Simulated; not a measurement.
# SiC (P6_3mc): Si_C (site 1), q = +2

Aim: the structure, spin and electronic states of Si_C (site 1) in SiC (P6_3mc) with charge +2. The model is a cell of 108 host atoms with 1 C taken out and 1 Si put in.

Method: plane-wave PAW DFT, r2SCAN; relaxation and single points of a defect supercell at fixed charge in a uniform background.

### Step 1. Starting point

The cell holds 108 atoms: 55 Si and 53 C. Cell: a = 9.236 Å, b = 9.236 Å, c = 15.108 Å, α = 90.0°, β = 90.0°, γ = 120.0°. It derives from SiC (space group P6_3mc). Nearest the centre at fractional (0.556, 0.444, 0.542): Si59 at 0.00 Å, Si89 at 1.89 Å, Si53 at 1.89 Å, Si101 at 1.89 Å, Si51 at 1.89 Å, C23 at 3.08 Å, C47 at 3.08 Å, C11 at 3.08 Å. The cell carries charge +2.

Known beforehand: the electronic dielectric constant, (7.09, 7.09, 7.35), and the static one, (10.43, 10.43, 10.95), computed on the host (DFPT, PBEsol, on the r2SCAN cell), and a cell off the functional's own equilibrium shifts the ionic part.

The cell's shortest repeat is 9.2 Å.

Spin is on, and the cell's moment is fixed at 2 μB.

### Step 2. Relaxing the atoms, r2SCAN

Random displacements of about 0.05 Å break the site symmetry at the start, so that the relaxation can reach a distorted minimum if there is one. Forces are taken at one point at (¼, ¼, ¼). The cell holds 2 electrons fewer than the neutral one, with a uniform background that keeps it neutral on the whole. The moment is locked at 2 μB to get this spin state; other moments, where tried, are runs of their own.

qp2_M2.relax/input.yaml

```yaml
crystal:
  lattice:
    - [9.23599493, 0.0, 0.0]
    - [-4.61799746, 7.99860624, 0.0]
    - [0.0, 0.0, 15.1078644]
  atoms:
    - { symbol: Si, position: [0.11111111, 0.22222222, 0.8329854] }
    - { symbol: Si, position: [0.22222222, 0.11111111, 0.3329854] }
    - { symbol: Si, position: [0.22222222, 0.11111111, 0.66650102] }
[... 1 atom line left out ...]
    - { symbol: Si, position: [0.0, 0.0, 0.49972248] }
[... 3 atom lines left out ...]
    - { symbol: C, position: [0.11111111, 0.22222222, 0.70799668] }
[... 1 atom line left out ...]
    - { symbol: C, position: [0.22222222, 0.11111111, 0.54152848] }
[... 2 atom lines left out ...]
    - { symbol: Si, position: [0.22222222, 0.44444444, 0.3329854] }
    - { symbol: Si, position: [0.22222222, 0.44444444, 0.66650102] }
[... 1 atom line left out ...]
    - { symbol: Si, position: [0.0, 0.33333333, 0.49972248] }
[... 5 atom lines left out ...]
    - { symbol: C, position: [0.22222222, 0.44444444, 0.54152848] }
[... 5 atom lines left out ...]
    - { symbol: Si, position: [0.0, 0.66666667, 0.49972248] }
[... 2 atom lines left out ...]
    - { symbol: C, position: [0.0, 0.66666667, 0.37436694] }
[... 4 atom lines left out ...]
    - { symbol: Si, position: [0.44444444, 0.22222222, 0.8329854] }
    - { symbol: Si, position: [0.55555556, 0.11111111, 0.3329854] }
    - { symbol: Si, position: [0.55555556, 0.11111111, 0.66650102] }
[... 1 atom line left out ...]
    - { symbol: Si, position: [0.33333333, 0.0, 0.49972248] }
[... 2 atom lines left out ...]
    - { symbol: C, position: [0.33333333, 0.0, 0.37436694] }
    - { symbol: C, position: [0.44444444, 0.22222222, 0.70799668] }
[... 1 atom line left out ...]
    - { symbol: C, position: [0.55555556, 0.11111111, 0.54152848] }
[... 1 atom line left out ...]
    - { symbol: Si, position: [0.44444444, 0.55555556, 0.8329854] }
    - { symbol: Si, position: [0.55555556, 0.44444444, 0.3329854] }
    - { symbol: Si, position: [0.55555556, 0.44444444, 0.66650102] }
[... 1 atom line left out ...]
    - { symbol: Si, position: [0.33333333, 0.33333333, 0.49972248] }
[... 2 atom lines left out ...]
    - { symbol: C, position: [0.33333333, 0.33333333, 0.37436694] }
    - { symbol: C, position: [0.44444444, 0.55555556, 0.70799668] }
[... 1 atom line left out ...]
    - { symbol: Si, position: [0.55555556, 0.44444444, 0.54152848] }
[... 2 atom lines left out ...]
    - { symbol: Si, position: [0.55555556, 0.77777778, 0.3329854] }
    - { symbol: Si, position: [0.55555556, 0.77777778, 0.66650102] }
[... 1 atom line left out ...]
    - { symbol: Si, position: [0.33333333, 0.66666667, 0.49972248] }
[... 2 atom lines left out ...]
    - { symbol: C, position: [0.33333333, 0.66666667, 0.37436694] }
[... 2 atom lines left out ...]
    - { symbol: C, position: [0.55555556, 0.77777778, 0.54152848] }
[... 5 atom lines left out ...]
    - { symbol: Si, position: [0.66666667, 0.0, 0.49972248] }
[... 3 atom lines left out ...]
    - { symbol: C, position: [0.77777778, 0.22222222, 0.70799668] }
[... 3 atom lines left out ...]
    - { symbol: Si, position: [0.77777778, 0.55555556, 0.8329854] }
    - { symbol: Si, position: [0.88888889, 0.44444444, 0.3329854] }
    - { symbol: Si, position: [0.88888889, 0.44444444, 0.66650102] }
[... 1 atom line left out ...]
    - { symbol: Si, position: [0.66666667, 0.33333333, 0.49972248] }
[... 2 atom lines left out ...]
    - { symbol: C, position: [0.66666667, 0.33333333, 0.37436694] }
    - { symbol: C, position: [0.77777778, 0.55555556, 0.70799668] }
[... 1 atom line left out ...]
    - { symbol: C, position: [0.88888889, 0.44444444, 0.54152848] }
[... 2 atom lines left out ...]
    - { symbol: Si, position: [0.88888889, 0.77777778, 0.3329854] }
    - { symbol: Si, position: [0.88888889, 0.77777778, 0.66650102] }
[... 1 atom line left out ...]
    - { symbol: Si, position: [0.66666667, 0.66666667, 0.49972248] }
[... 2 atom lines left out ...]
    - { symbol: C, position: [0.66666667, 0.66666667, 0.37436694] }
    - { symbol: C, position: [0.77777778, 0.88888889, 0.70799668] }
[... 1 atom line left out ...]
    - { symbol: C, position: [0.88888889, 0.77777778, 0.54152848] }
    - { symbol: C, position: [0.77777778, 0.88888889, 0.04152848] }
  host:
    repeats: [3, 3, 1]
    atoms:
      - { symbol: Si, position: [0.33333333, 0.66666667, 0.8329854] }
      - { symbol: Si, position: [0.66666667, 0.33333333, 0.3329854] }
      # ... 10 more atoms of the perfect host
total_charge: 2
basis:
  ecutwfc: 500
  xc_grid: 2
hamiltonian:
  xc: r2scan
  pseudopotentials: { kind: paw, paw: { folder: soft_1 } }
kpoints:
  mp_grid: { grid: [1, 1, 1], shift: [0.25, 0.25, 0.25] }
magnetization:
  spin_polarized: true
  initial_magnetization: 2
  spin_locking: { lock_magnetization: hard }
scf:
  occupations: { method: fixed }
  max_iter: 100
output:
  forces: true
  charged_corrections:
    epsilon: [7.09, 7.09, 7.35]
    static_epsilon: [10.43, 10.43, 10.95]
    defect_position: [0.555556, 0.444444, 0.541528]
relax:
  f_tol: 0.02
  max_steps: 80
  random_displacement: { amplitude: 0.05, seed: 5899 }
checkpoint:
  write: "../qp2_M2.relax.run"
  compress: false
  write_wavefunctions: true
  write_every: 100000
```

Run with:

```sh
> dft run input.yaml --threads 8 --pin off --max-ram 15073MiB --backend cpu --events-out ev --progress --plain --runs-dir out
```

Numbers of over 12 decimals in the logs are rounded to 6 here.

The log of the run:

```text
[... repeated set-up lines and file paths are left out, and long positions are rounded to six places ...]
Warning: This run holds its total moment fixed (magnetization.spin_locking.lock_magnetization: hard) and mixes its density by anderson or broyden (scf.mixing.algorithm, typed or taken by auto). [...]
Engine: dft, aarch64-unknown-linux-gnu
Pseudopotentials: kind: paw
Pseudopotential: Si, paw, valence charge 4, recommended cutoff 500 eV (meta_gga), soft_1/Si.paw
Pseudopotential: C, paw, valence charge 4, recommended cutoff 500 eV (meta_gga), soft_1/C.paw
Functional definition: r2SCAN
  parameter k0 = 0.174
  parameter k1 = 0.065
  parameter a1 = 4.9479
  exchange = r2scan_x(k0 = k0, k1 = k1, a1 = a1)
  correlation = r2scan_c
Crystal: 108 atoms, lattice volume = 1116.095 Å³
Basis set: ecut = 500 eV, 28399 PW (Γ), exchange–correlation on 144×144×240 points (8 copies of the dense FFT grid, shifted against one another)
Bands: 324, of which v1, the nominal top of the filled ones, is band 215 counted from 1 (214 counted from 0)
Symmetry: 1 space group operations
k-points: 1
Non-local potential: Si, projectors of the file, l = 0: 2, l = 1: 2, l = 2: 1
Non-local potential: C, projectors of the file, l = 0: 2, l = 1: 2, l = 2: 1
PAW form: soft (Blöchl's): semilocal exchange-correlation on the pseudo side does not see the compensation charge
PAW frozen core: Si, regenerated for the run's functional (the file was generated under x = pbe(κ = 0.804, μ = 0.219515), c = pbe(β = 0.066725))
PAW frozen core: C, regenerated for the run's functional (the file was generated under x = pbe(κ = 0.804, μ = 0.219515), c = pbe(β = 0.066725))
PAW one-centre angular grid: Si, 302 points (default); XC on 160 Gauss nodes
PAW one-centre angular grid: C, 302 points (default); XC on 219 of its mesh's 2255 points in the sphere
Initial density: superposition of atomic densities (chi_scale 0.1, normalization cell)
Starting moments: Σ|m| = 2 μB on 108 of 108 sites
Initial wavefunctions: pseudopotential atomic-orbital guess
Functional: x = r2scan, c = r2scan; τ floored in thin density (d = 2e-4 eV/Å³)
SCF iter   1: F=—  HF=-48601.300238 eV  |F-HF|=—  |Δ(HF+E_count)|=         —  Δρ=7.25e-2 (↑7.25e-2 ↓7.11e-2)  dr2=2.84e2  dr2_τ=7.25e0  dr2_m=2.67e-2  M=2.000 μB ∫|m|=2.002 μB  β_m=1.20  ethr=3.10e-3  ⟨swp⟩=5.0  Hψ=2225  notcnv=0  defer=207
preconditioner: auto → Resta (q_TF=auto, 2.327 Å⁻¹)  ε∞=3.9  [insulator: Δε(μ)=0.046 eV  Ē_g=13.616 eV  n_scr=244 (ndim 8)  ℏωp=23.0 eV  f_vac=0.000  ε∞_Penn≈3.9]
spin=Collinear: Resta preconditioning applied to the charge; magnetization (m = ρ↑ − ρ↓) channel mixes plain (no charge-response kernel on spin).
SCF iter   2: F=—  HF=-48545.169715 eV  |F-HF|=—  |Δ(HF+E_count)|=    5.61e1  Δρ=4.19e-2 (↑4.19e-2 ↓4.16e-2)  dr2=9.28e1  dr2_τ=3.93e-1  dr2_m=9.73e-3  M=2.000 μB ∫|m|=2.253 μB  β_m=1.20  ethr=3.10e-3  ⟨swp⟩=3.0  Hψ=1104  notcnv=0  defer=214  κ⁻¹=1.0e0(r=1)
SCF iter   3: F=—  HF=-48527.982512 eV  |F-HF|=—  |Δ(HF+E_count)|=    1.72e1  Δρ=1.60e-2 (↑1.60e-2 ↓1.60e-2)  dr2=8.27e0  dr2_τ=3.65e-2  dr2_m=1.45e-2  M=2.000 μB ∫|m|=2.407 μB  β_m=1.20  ethr=3.10e-3  ⟨swp⟩=3.0  Hψ=885  notcnv=0  defer=212  κ⁻¹=6.8e-2(r=2)
SCF iter   4: F=—  HF=-48528.678516 eV  |F-HF|=—  |Δ(HF+E_count)|=   6.96e-1  Δρ=1.04e-2 (↑1.04e-2 ↓1.04e-2)  dr2=2.88e0  dr2_τ=1.49e-2  dr2_m=6.25e-4  M=2.000 μB ∫|m|=2.326 μB  β_m=1.20  ethr=1.92e-3  ⟨swp⟩=3.0  Hψ=999  notcnv=0  defer=214  κ⁻¹=4.1e-3(r=3)
SCF iter   5: F=—  HF=-48529.114201 eV  |F-HF|=—  |Δ(HF+E_count)|=   4.36e-1  Δρ=2.12e-3 (↑1.70e-3 ↓2.12e-3)  dr2=2.64e-1  dr2_τ=2.16e-3  dr2_m=4.98e-3  M=2.000 μB ∫|m|=2.263 μB  β_m=1.20  ethr=6.69e-4  ⟨swp⟩=3.5  Hψ=878  notcnv=0  defer=214  κ⁻¹=1.1e-3(r=4)
SCF iter   6: F=—  HF=-48529.126071 eV  |F-HF|=—  |Δ(HF+E_count)|=   1.19e-2  Δρ=1.18e-3 (↑1.07e-3 ↓1.18e-3)  dr2=8.19e-2  dr2_τ=4.02e-4  dr2_m=5.19e-4  M=2.000 μB ∫|m|=2.255 μB  β_m=1.20  ethr=6.14e-5  ⟨swp⟩=2.5  Hψ=447  notcnv=0  defer=214  κ⁻¹=2.5e-4(r=5)
SCF iter   7: F=—  HF=-48529.130161 eV  |F-HF|=—  |Δ(HF+E_count)|=   4.09e-3  Δρ=6.01e-4 (↑5.49e-4 ↓6.01e-4)  dr2=1.84e-2  dr2_τ=9.39e-5  dr2_m=1.98e-4  M=2.000 μB ∫|m|=2.279 μB  β_m=1.20  ethr=1.90e-5  ⟨swp⟩=2.5  Hψ=612  notcnv=0  defer=214  κ⁻¹=2.3e-5(r=6)
SCF iter   8: F=—  HF=-48529.131334 eV  |F-HF|=—  |Δ(HF+E_count)|=   1.17e-3  Δρ=3.15e-4 (↑3.09e-4 ↓3.15e-4)  dr2=3.22e-3  dr2_τ=1.80e-5  dr2_m=3.84e-5  M=2.000 μB ∫|m|=2.275 μB  β_m=1.20  ethr=4.29e-6  ⟨swp⟩=2.5  Hψ=694  notcnv=0  defer=214  κ⁻¹=6.3e-6(r=7)
SCF iter   9: F=—  HF=-48529.131608 eV  |F-HF|=—  |Δ(HF+E_count)|=   2.74e-4  Δρ=1.63e-4 (↑1.63e-4 ↓1.63e-4)  dr2=7.53e-4  dr2_τ=5.24e-6  dr2_m=4.53e-6  M=2.000 μB ∫|m|=2.274 μB  β_m=1.20  ethr=7.49e-7  ⟨swp⟩=2.5  Hψ=1079  notcnv=0  defer=214  κ⁻¹=2.9e-6(r=8)
SCF iter  10: F=—  HF=-48529.131900 eV  |F-HF|=—  |Δ(HF+E_count)|=   2.91e-4  Δρ=5.85e-5 (↑5.38e-5 ↓5.85e-5)  dr2=1.65e-4  dr2_τ=9.07e-7  dr2_m=2.87e-6  M=2.000 μB ∫|m|=2.272 μB  β_m=1.20  ethr=1.75e-7  ⟨swp⟩=3.0  Hψ=872  notcnv=0  defer=214  κ⁻¹=1.1e-6(r=8)
SCF iter  11: F=—  HF=-48529.131933 eV  |F-HF|=—  |Δ(HF+E_count)|=   3.32e-5  Δρ=2.27e-5 (↑2.22e-5 ↓2.27e-5)  dr2=2.14e-5  dr2_τ=1.01e-7  dr2_m=2.38e-7  M=2.000 μB ∫|m|=2.272 μB  β_m=1.20  ethr=3.84e-8  ⟨swp⟩=2.5  Hψ=819  notcnv=0  defer=214  κ⁻¹=5.5e-6(r=8)
SCF iter  12: F=—  HF=-48529.131935 eV  |F-HF|=—  |Δ(HF+E_count)|=   2.59e-6  Δρ=9.55e-6 (↑9.06e-6 ↓9.55e-6)  dr2=3.34e-6  dr2_τ=1.97e-8  dr2_m=6.29e-8  M=2.000 μB ∫|m|=2.273 μB  β_m=1.20  ethr=2.33e-9  ⟨swp⟩=4.0  Hψ=1791  notcnv=0  κ⁻¹=1.1e-6(r=8)
SCF iter  13: F=-48529.131935 eV  HF=-48529.131935 eV  |F-HF|=5.13e-8  |Δ(HF+E_count)|=   1.55e-8  Δρ=5.77e-6 (↑5.68e-6 ↓5.77e-6)  dr2=1.16e-6  dr2_τ=6.72e-9  dr2_m=8.31e-9  M=2.000 μB ∫|m|=2.273 μB  ethr=7.77e-10  ⟨swp⟩=3.0  Hψ=1410  notcnv=0
SCF 1 converged in 13 iterations: F = -48529.131935 eV  dr2 = 1.16e-6
  greatest PAW one-centre occupation: 0.785 electrons in one spin orbital (limit 2), on the Si atom at site 58 (counted from 0), in its partial waves of l = 0
relax step   1: F+E_penalty+E_count = -48529.13193530 eV  Δ(F+E_penalty+E_count) = +0.000e0 eV  max|allowed force component| = 1.099e1 eV/Å  Δτ_max = 0.0000 Å  (13 SCF iters, dr2 threshold 1.00e-5 eV, accepted)
[... the SCF cycles and remarks between the steps are left out from here to the last step ...]
relax step   2: F+E_penalty+E_count = -48536.41580549 eV  Δ(F+E_penalty+E_count) = -7.284e0 eV  max|allowed force component| = 3.008e0 eV/Å  Δτ_max = 0.1949 Å  (9 SCF iters, dr2 threshold 1.00e-4 eV, accepted)
[...]
SCF iter   1: F=—  HF=-48538.493600 eV  |F-HF|=—  |Δ(HF+E_count)|=         —  Δρ=4.75e-5 (↑4.71e-5 ↓4.75e-5)  dr2=1.10e-4  dr2_τ=1.63e-5  dr2_m=5.46e-7  M=2.000 μB ∫|m|=2.213 μB  β_m=1.20  ethr=2.24e-7  ⟨swp⟩=4.0  Hψ=1230  notcnv=0  defer=214
SCF iter   2: F=—  HF=-48538.493606 eV  |F-HF|=—  |Δ(HF+E_count)|=   5.84e-6  Δρ=3.39e-5 (↑3.38e-5 ↓3.39e-5)  dr2=4.95e-5  dr2_τ=5.92e-8  dr2_m=1.69e-8  M=2.000 μB ∫|m|=2.213 μB  β_m=1.20  ethr=2.56e-8  ⟨swp⟩=2.0  Hψ=828  notcnv=0  defer=207  κ⁻¹=1.0e0(r=1)
SCF iter   3: F=—  HF=-48538.493152 eV  |F-HF|=—  |Δ(HF+E_count)|=   4.54e-4  Δρ=1.70e-5 (↑1.70e-5 ↓1.69e-5)  dr2=1.13e-5  dr2_τ=2.20e-8  dr2_m=8.96e-9  M=2.000 μB ∫|m|=2.213 μB  β_m=1.20  ethr=1.15e-8  ⟨swp⟩=3.0  Hψ=795  notcnv=0  defer=206  κ⁻¹=1.9e-1(r=2)
SCF iter   4: F=—  HF=-48538.493151 eV  |F-HF|=—  |Δ(HF+E_count)|=   1.11e-6  Δρ=7.91e-6 (↑7.78e-6 ↓7.91e-6)  dr2=2.85e-6  dr2_τ=5.16e-9  dr2_m=2.23e-9  M=2.000 μB ∫|m|=2.213 μB  β_m=1.20  ethr=2.62e-9  ⟨swp⟩=3.0  Hψ=856  notcnv=0  defer=206  κ⁻¹=1.9e-2(r=3)
SCF iter   5: F=—  HF=-48538.493151 eV  |F-HF|=—  |Δ(HF+E_count)|=   1.95e-8  Δρ=2.42e-6 (↑2.42e-6 ↓2.40e-6)  dr2=1.87e-7  dr2_τ=9.54e-10  dr2_m=2.71e-9  M=2.000 μB ∫|m|=2.213 μB  β_m=1.20  ethr=6.62e-10  ⟨swp⟩=2.0  Hψ=766  notcnv=0  defer=206  κ⁻¹=8.1e-4(r=4)
SCF iter   6: F=-48538.493151 eV  HF=-48538.493151 eV  |F-HF|=7.73e-9  |Δ(HF+E_count)|=   3.30e-8  Δρ=1.39e-6 (↑1.39e-6 ↓1.38e-6)  dr2=5.85e-8  dr2_τ=2.72e-10  dr2_m=3.31e-10  M=2.000 μB ∫|m|=2.213 μB  ethr=2.33e-11  ⟨swp⟩=4.0  Hψ=1840  notcnv=0
SCF 7 converged in 6 iterations: F = -48538.493151 eV  dr2 = 5.85e-8
relax step   7: F+E_penalty+E_count = -48538.49315117 eV  Δ(F+E_penalty+E_count) = -1.137e-4 eV  max|allowed force component| = 4.127e-3 eV/Å  Δτ_max = 0.0022 Å  (6 SCF iters, accepted)
NSCF: frozen V_eff on 1 k-points
the band table was solved once a step of the walk had ended and its energy, with any forces and stress, was formed, with the checks that follow a solve (3407 applications of the Hamiltonian). They found nothing against the state; [...]
iter 1 solved again at ethr=1.36e-11 eV; its pass at ethr=3.10e-3 eV (dr2=5.85e-8 eV) is discarded
SCF iter   1: F=—  HF=-48538.493151 eV  |F-HF|=—  |Δ(HF+E_count)|=         —  Δρ=1.39e-6 (↑1.39e-6 ↓1.38e-6)  dr2=5.85e-8  dr2_τ=2.73e-10  dr2_m=3.32e-10  M=2.000 μB ∫|m|=2.213 μB  β_m=1.20  ethr=1.36e-11  ⟨swp⟩=1.0  Hψ=1800  notcnv=0
SCF iter   2: F=-48538.493151 eV  HF=-48538.493151 eV  |F-HF|=8.57e-9  |Δ(HF+E_count)|=   6.89e-9  Δρ=1.03e-6 (↑1.03e-6 ↓1.03e-6)  dr2=3.02e-8  dr2_τ=1.48e-10  dr2_m=3.07e-11  M=2.000 μB ∫|m|=2.213 μB  ethr=1.36e-11  ⟨swp⟩=3.0  Hψ=1410  notcnv=0
SCF 8 converged in 2 iterations: F = -48538.493151 eV  dr2 = 3.02e-8
NSCF: frozen V_eff on 1 k-points
the band table was solved once a step of the walk had ended and its energy, with any forces and stress, was formed, with the checks that follow a solve (2090 applications of the Hamiltonian). They found nothing against the state; [...]
SCF converged after 2 iterations
Stability not checked: this state was not tested for a lower state beside it, because the mixer in use, unlike msr1, does not test its closes by its own steps (another_mixer; see scf.mixing.algorithm and scf.lower_state_search)
Magnetization: 2.0000 μB (216.0000 up, 214.0000 down)
Absolute magnetization: 2.2183 μB (∫|ρ↑−ρ↓|, with the PAW one-centre terms)
Spin contamination: 0.0060 ħ² per cell (⟨S²⟩ above its minimum at these occupations)
Per-site moments (μB) at R_I (Å): [(8.275430239495563e-5, 0.774070), (0.000576885, 0.769357), (-0.000410736, 0.772239), [... 105 left out ...]
Free energy (F): -48538.493151 eV
Harris-Foulkes:  -48538.493151 eV  (|F-HF|=8.57e-9)
Internal energy: -48538.493151 eV  (E = F + TS)
E sigma→0 (E₀):  -48538.493151 eV
Fermi energy:    9.322908 (↑ 9.322908, ↓ 9.179277) eV
--- Per-component energies (eV) ---
  E_band       = 1385.494429
  E_kinetic    = 7147.802133
  E_local      = -5098.765268  (includes V_loc(G=0)·N_el)
  E_nonlocal   = 2382.087683
  E_hartree    = 1744.059346
  E_xc         = -5470.210451
  E_vxc        = -6329.228861  (∫ρ·V_xc dr)
  E_paw        = -33890.979971  (= ΣΔE_a)
  E_vpaw       = -498.077109  (= ΣTr[D̂ρ^β])
  E_aug_tail   = 0.000814  (compensation charges beyond the density's cutoff)
  E_vtau       = 293.555820  (kinetic-family band-sum trace: ∫τ·v_τ [+ j·A + Jᵃ·Aᵃ] dr)
  E_ewald      = -15346.970599
  E_core_change = -5.516836  (= ΣΔE_core)
  E_smearing   = -0.000000  (= −TS)
  E_closure    = -0.000000  (closes the sum)
  E_deformation_potential = 36.393836  (in the stress; not in F)
  Σ components = -48538.493151   (vs F -48538.493151, Δ=0.00e0)
--- Forces (eV/Å), atoms counted from 1 ---
  atom   1  Si     0.00045757     0.00006777    -0.00050531
  atom   2  Si     0.00040012     0.00011575     0.00035025
  [... 8 atoms left out ...]
  atom  11  C     -0.00055559    -0.00108886    -0.00008095
  [... 11 atoms left out ...]
  atom  23  C     -0.00195385     0.00050861     0.00028031
  [... 23 atoms left out ...]
  atom  47  C     -0.00158864    -0.00172718     0.00086994
  [... 3 atoms left out ...]
  atom  51  Si     0.00039101    -0.00105221    -0.00328141
  [... 1 atom left out ...]
  atom  53  Si     0.00115255     0.00107888    -0.00174648
  [... 5 atoms left out ...]
  atom  59  Si    -0.00145842    -0.00046416     0.00376680
  [... 11 atoms left out ...]
  atom  71  C     -0.00178494     0.00106953     0.00102976
  [... 17 atoms left out ...]
  atom  89  Si     0.00023438     0.00099003    -0.00252476
  [... 11 atoms left out ...]
  atom 101  Si     0.00104719    -0.00123057    -0.00268881
  [... 5 atoms left out ...]
  atom 107  C      0.00037653     0.00075647     0.00004254
  [... 1 atom left out ...]
  max |Σ_I F_I| component: 3.90e-2 eV/Å
--- Charged-cell corrections in eV (Makov–Payne, q = +2.000 e, ε = [10.430, 10.430, 10.950]) ---
  F (periodic)     = -48538.493151  (uncorrected; the corrections below are reported, never added to it)
  E_corr1          = +0.666091  (monopole, q²α_M/2ε̄L, of the cell on which ε is isotropic)
  F Makov-Payne    = -48537.827060  (F + E_corr1; no measured alignment; for a localised charge, not one spread in a band: unchecked)
  no potential alignment in this run, which stands beside a crystal: run the host's input off dft write-host-input, and read the two finished runs by dft place-levels (neither reads a slab, a wire or a sheet, whose cell leaves a vacuum)
--- Band table (eV) ---
  k-point 0 ↑: bands = ["-6.4333", "-6.1151", "-5.9692", "-5.9123", [... 316 left out ...] "18.1819", "18.2160", "18.2552", "18.2740"]
  k-point 0 ↓: bands = ["-6.4022", "-6.0943", "-5.9374", "-5.8752", [... 316 left out ...] "18.2070", "18.2426", "18.2809", "18.2914"]
--- Relaxed structure (7 steps of the walk, 6 accepted, 0 SCFs on fresh bases) ---
  F+E_penalty+E_count = -48538.49315117 eV   max|allowed force component| = 4.127e-3 eV/Å
  atoms:
    - { symbol: Si, position: [0.111036, 0.221345, 0.833556] }
    - { symbol: Si, position: [0.219823, 0.108779, 0.330053] }
    [... 8 atoms left out ...]
    - { symbol: C, position: [0.216747, 0.104530, 0.541974] }
    [... 11 atoms left out ...]
    - { symbol: C, position: [0.218480, 0.445394, 0.542037] }
    [... 23 atoms left out ...]
    - { symbol: C, position: [0.553225, 0.107064, 0.542111] }
    [... 3 atoms left out ...]
    - { symbol: Si, position: [0.556491, 0.444834, 0.689985] }
    [... 1 atom left out ...]
    - { symbol: Si, position: [0.299747, 0.313916, 0.493107] }
    [... 5 atoms left out ...]
    - { symbol: Si, position: [0.553663, 0.445530, 0.543482] }
    [... 11 atoms left out ...]
    - { symbol: C, position: [0.554407, 0.781354, 0.542106] }
    [... 17 atoms left out ...]
    - { symbol: Si, position: [0.683730, 0.316165, 0.492041] }
    [... 11 atoms left out ...]
    - { symbol: Si, position: [0.685958, 0.700383, 0.493564] }
    [... 5 atoms left out ...]
    - { symbol: C, position: [0.895339, 0.783123, 0.542066] }
    [... 1 atom left out ...]
```

Wall time 4.8 min (8 threads of Arm Neoverse V1, shared host); peak memory 5.3 GiB.

(Continued in part 2 of 2.)

[Logs are printed without paths, hosts, clocks, repeated set-up lines and the standing remarks that a program may print on its own settings, such as how far it seeks lower states.]

[Hosts, paths, dates, database ids (printed as entryN), source tags and the programs' standing remarks are cut or masked in the printed files.]

[A defect's name tells the site on which it was built; relaxed atoms can leave that site.]

[For some hosts the program warned that the k-mesh of the response run may be too coarse for force constants and the static dielectric constant; such warnings are not shown here.]
